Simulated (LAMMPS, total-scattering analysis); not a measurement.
## 92SiO2-6TiO2-2Nd2O3 (mol %): melt, cool and scatter

Aim: a model of 92SiO2-6TiO2-2Nd2O3 (mol %) on cooling, with the X-ray and neutron patterns it would give.

Method: classical molecular dynamics (LAMMPS) with the Morse and Coulomb pair potential with partial charges (Pedone, Malavasi, Menziani, Cormack and Segre, J. Phys. Chem. B 110, 11780 (2006)). Composition: Si 30.3, Ti 1.9, Nd 1.4, O 66.4 atom %; 1001 atoms.

## The run

The step of 2 fs has to resolve the fastest vibration, that of the lightest atoms and stiffest bonds. The random start is relaxed with capped moves and melted at fixed volume, so that it is forgotten as far as a few ps allow. The hottest part of the cooling also runs at fixed volume, because an open network can foam at zero pressure; below that the barostat finds the density. Long-range Coulomb forces go by PPPM, as in the potential's fit.

in.lmp:

```
# melt and quench of 92SiO2-6TiO2-2Nd2O3 (mol %)
units metal
atom_style charge
boundary p p p
region box block 0 24.6088 0 24.6088 0 24.6088
create_box 4 box
mass 1 28.0850   # Si
mass 2 47.8670   # Ti
mass 3 144.2420   # Nd
mass 4 15.9990   # O
create_atoms 1 random 303 3319 NULL overlap 1.5 maxtry 2000
create_atoms 2 random 19 3326 NULL overlap 1.5 maxtry 2000
create_atoms 3 random 14 3333 NULL overlap 1.5 maxtry 2000
create_atoms 4 random 665 3340 NULL overlap 1.5 maxtry 2000
pair_style hybrid/overlay pedone 5.5 coul/long 8.0
pair_coeff * * coul/long
pair_coeff 1 4 pedone 0.340554 2.006700 2.100000 1   # Si-O
pair_coeff 2 4 pedone 0.024235 2.254703 2.708943 1   # Ti-O
pair_coeff 3 4 pedone 0.014580 1.825100 3.398717 3   # Nd-O
pair_coeff 4 4 pedone 0.042395 1.379316 3.618701 22   # O-O
set type 1 charge 2.4
set type 2 charge 2.4
set type 3 charge 1.8
set type 4 charge -1.2
kspace_style pppm 1.0e-4
neigh_modify delay 0 every 1 check yes
thermo_style custom step time temp pe press density
thermo_modify norm yes
timestep 0.002
thermo 100
minimize 1e-4 1e-4 200 2000
reset_timestep 0
velocity all create 3500 3320 mom yes dist gaussian
fix lim all nve/limit 0.05
fix lan all langevin 3500 3500 0.2 3321 zero yes
thermo 500
run 1000 post no
unfix lim
unfix lan
thermo 1333
fix md all nvt temp 3500 3500 0.2
run 4000 post no
unfix md
thermo 3250
fix md all nvt temp 3500 2200 0.2
run 6500 post no
unfix md
thermo 400
fix md all npt temp 2200 1800 0.2 iso 0 0 2
run 2000 post no
unfix md
thermo 1250
fix md all npt temp 1800 1800 0.2 iso 0 0 2
run 2500 post no
unfix md
print "== production at 1800 K"
dump d all custom 200 s0.traj id type xu yu zu
dump_modify d sort id format float %.3f
thermo 100
fix md all npt temp 1800 1800 0.2 iso 0 0 2
run 4000 post no
unfix md
undump d
[... 1 more blocks of the same form, at 900 K ...]
thermo 600
fix md all npt temp 900 300 0.2 iso 0 0 2
run 3000 post no
unfix md
thermo 1250
fix md all npt temp 300 300 0.2 iso 0 0 2
run 2500 post no
unfix md
print "== production at 300 K"
dump d all custom 200 s2.traj id type xu yu zu
dump_modify d sort id format float %.3f
thermo 100
fix md all npt temp 300 300 0.2 iso 0 0 2
run 4000 post no
unfix md
undump d
```

```console
$ lmp -in in.lmp -log none -nocite
```

```text
[a thinned log: between the lines shown up to 5 are left out unmarked, longer gaps are marked]
LAMMPS (22 Jul 2025 - Update 4)
Created orthogonal box = (0 0 0) to (24.6088 24.6088 24.6088)
Created 303 atoms
Created 19 atoms
Created 14 atoms
Created 665 atoms
PPPM initialization ...
  G vector (1/distance) = 0.37113023
  grid = 24 24 24
  estimated relative force accuracy = 0.00010983342
   Step          Time           Temp          PotEng         Press         Density
         0   0              0              0.78772507     611713.08      2.460008
       100   0.2            0             -17.070495     -30235.204      2.460008
       114   0.228          0             -17.110956     -30189.553      2.460008
     0.787725067220282  -17.1092640093262  -17.1109561455977
[... 8 lines left out ...]
      1000   2              1776.0276     -17.019335     -1400.2166      2.460008
[... 8 lines left out ...]
      9750   19.5           2559.2096     -16.986678      788.79244      2.460008
[... 8 lines left out ...]
     13200   26.4           1874.5378     -17.097399      5132.1343      2.4931374
[... 8 lines left out ...]
== production at 1800 K (one thermo line in eight is kept)
[... 8 lines left out ...]
   Step          Time           Temp          PotEng         Press         Density
[... 8 lines left out ...]
   Step          Time           Temp          PotEng         Press         Density
== production at 900 K (one thermo line in eight is kept)
     27800   55.6           893.10483     -17.24363       3618.1504      2.5278367
[... 8 lines left out ...]
     31800   63.6           788.01463     -17.270386      374.51231      2.5318286
[... 8 lines left out ...]
     36250   72.5           281.19863     -17.330323     -1915.0766      2.5408706
     36500   73             296.13281     -17.32936       4025.1822      2.5613055
Loop time of 9.68056 s on 1 MPI rank(s) for 2500 steps with 1001 atoms
== production at 300 K (one thermo line in eight is kept)
   Step          Time           Temp          PotEng         Press         Density
     36500   73             296.13281     -17.329361      4024.4021      2.5613055
     37300   74.6           300.42529     -17.330681     -270.92034      2.5499318
     38100   76.2           294.58188     -17.329561      1406.034       2.5445884
     38900   77.8           311.60825     -17.327511     -2794.6016      2.5406969
     39700   79.4           299.5191      -17.330201      1.7185686      2.5472463
     40500   81             293.2796      -17.329832     -643.17891      2.5556386
Loop time of 15.508 s on 1 MPI rank(s) for 4000 steps with 1001 atoms
```

It took 2.5 min on 1 thread of Intel(R) Xeon(R) 6975P-C (Granite Rapids) (shared host), peak memory 0.1 GiB.

## Analysis

S(Q) is the Faber–Ziman total, Σ ci cj fi fj (Sij − 1)/⟨f⟩² + 1. Below 4 Å⁻¹ the partials are summed on the cell's own reciprocal vectors (from 0.26 Å⁻¹) and folded with a Gaussian of σ = 0.07 Å⁻¹; above it they are transforms of g(r) out to 12.2 Å, tapered over the last 40 %. X-rays take neutral-atom form factors, neutrons coherent lengths (Si 4.15071, Ti -3.37, Nd 7.87, O 5.8037 fm). G(r) = 4πrρ₀[g(r) − 1] carries the resolution of a Lorch-windowed transform up to 18 Å⁻¹. The patterns are simulated, not measured. The potential has fixed partial charges and no three-body term, so angles and changes of cation coordination with composition are its weak points, and some glasses come out too dense. Each stop is averaged over 20 or 21 frames.

```csv
T (K),state,density (g/cm³),first clear X-ray maximum (Å⁻¹),its height (X-ray),first clear neutron maximum (Å⁻¹),its height (neutron),Si–O (Å),O around Si,Ti–O (Å),O on one former (%),held,"D over the elements, rough (10⁻⁹ m²/s)"
1800,rigid,2.485,1.71,1.67,1.68,1.26,1.60,3.98,1.79,18.5,pressure,-
900,rigid,2.521,1.73,1.69,1.71,1.30,1.61,4.00,1.79,18.2,pressure,-
300,rigid,2.548,1.74,1.71,1.73,1.33,1.61,4.00,1.78,18.2,pressure,-
```

neutron S(Q):

```csv
Q (Å⁻¹),1800 K,900 K,300 K
0.8,0.24,0.24,0.22
1.1,0.41,0.40,0.38
1.4,0.75,0.73,0.71
1.7,1.25,1.30,1.31
2.0,0.74,0.78,0.80
2.3,0.49,0.49,0.49
2.6,0.73,0.71,0.72
2.9,1.10,1.16,1.16
3.2,0.92,0.91,0.95
3.5,0.81,0.83,0.80
3.8,0.78,0.81,0.86
4.1,0.82,0.81,0.78
4.4,0.95,0.92,0.91
4.7,1.16,1.12,1.08
5.0,1.42,1.45,1.46
5.3,1.43,1.51,1.57
5.6,1.16,1.21,1.25
5.9,0.92,0.92,0.93
6.2,0.81,0.80,0.78
6.5,0.76,0.74,0.72
6.8,0.77,0.72,0.70
7.1,0.84,0.79,0.75
7.4,0.97,0.96,0.94
7.7,1.09,1.11,1.14
8.0,1.12,1.16,1.20
8.3,1.10,1.12,1.14
8.6,1.06,1.06,1.06
8.9,1.03,1.03,1.03
```

At 300 K the maxima of S(Q), Q in Å⁻¹ (height), are X-ray: 1.74 (1.71), 3.68 (1.13), 5.02 (1.35), 8.68 (1.17); neutron: 1.73 (1.33), 2.85 (1.18), 3.72 (0.88), 5.21 (1.59). Its shells:

| pair | first peak (Å) | g there | first minimum (Å) | g there | neighbours | X-ray weight (f = Z) | neutron weight |
| --- | --- | --- | --- | --- | --- | --- | --- |
| Si–O | 1.61 | 20.5 | 2.06 | 0.01 | 4.0 O per Si, 1.8 Si per O | 0.39 | 0.36 |
| Ti–O | 1.78 | 15.7 | 2.28 | 0.05 | 4.1 O per Ti, 0.1 Ti per O | 0.04 | -0.02 |
| Nd–O | 2.25 | 4.1 | 3.14 | 0.57 | 5.3 O per Nd, 0.1 Nd per O | 0.08 | 0.03 |
| O–O | 2.60 | 5.5 | 3.08 | 0.54 | 6.2 | 0.24 | 0.56 |
| Si–Si | 3.13 | 5.1 | 3.52 | 0.03 | 3.6 | 0.15 | 0.06 |
| Si–Ti | 3.28 | 5.0 | 3.70 | 0.14 | 0.3 Ti per Si, 4.2 Si per Ti | 0.03 | -0.01 |
| Si–Nd | 3.65 | 4.3 | 4.28 | 0.74 | 0.3 Nd per Si, 7.1 Si per Nd | 0.06 | 0.01 |
| Ti–Nd | 3.75 | 5.1 | 4.30 | 0.03 | 0.3 Nd per Ti, 0.4 Ti per Nd | 0.01 | 0.00 |

Bonded neighbours (only these pairs count: cutoffs Si–O 2.06 Å, Ti–O 2.28 Å, Nd–O 3.14 Å): Si: 4 100 %; Ti: 4 90 %, 5 10 %; Nd: 4 21 %, 5 29 %, 6 38 %, 7 12 %; O: 1 0.6 %, 2 93 %, 3 5.9 %. For Nd–O g doesn't fall to zero at the cutoff, so those shares hang on where it is put. Bridging oxygens per network former of four or fewer bonds: Si: Q2 4.6 %, Q3 31 %, Q4 65 %. Oxygen by network formers bound (Si, B, P, Ge and Al count): one 18 %, two 81 %, three or more 0.5 %. O–Si–O peak at 106°, Si–O–Si peak at 140° and O–Ti–O peak at 106°. These counts come from 4 frames.

The tapered transform alone would put 1.25 at the neutron maximum of 1.73 Å⁻¹, where the reciprocal vectors give 1.33; the two routes agree.

**Reading.** From 1800 to 300 K the sample stays rigid on the time of the run, and the density goes from 2.485 to 2.548 g/cm³. The first Si–O shell holds 4.0 O at 1.61 Å, and g falls to nearly zero behind it. The first Ti–O shell holds 4.1 O at 1.78 Å, and g falls to nearly zero behind it. Unlike atoms are nearest: the pair functions peak at 1.61 Å (Si–O) and 2.60 Å (O–O). The ratio of these peaks, 1.62 (±0.04), compares with 1.73 for a triangle, 1.63 for a tetrahedron and 1.41 for an octahedron, and Si has 4.0 anions. The weights that differ most between the probes (X-ray, neutron): O–O 0.24 and 0.56, Si–Si 0.15 and 0.06 and Ti–O 0.04 and -0.02. At 2.85 Å⁻¹ neutrons show a peak (1.18) where X-rays give 0.53: term by term, w(S − 1) with f = Z as a rough X-ray weight: O–O +1.08 against +0.47, Si–Si +0.10 against +0.27 and Si–Nd -0.03 against -0.15 (neutron against X-ray). The first neutron maximum, at 1.73 Å⁻¹, has Q r₁ = 2.8, far below the 7.7 of dense packing: it marks order on a period of 3.6 Å, between structural units. The quench is many orders of magnitude faster than melt spinning, so the glass is little relaxed.

[Logs are printed without paths, hosts, clocks, repeated set-up lines and the standing remarks that a program may print on its own settings, such as how far it seeks lower states.]
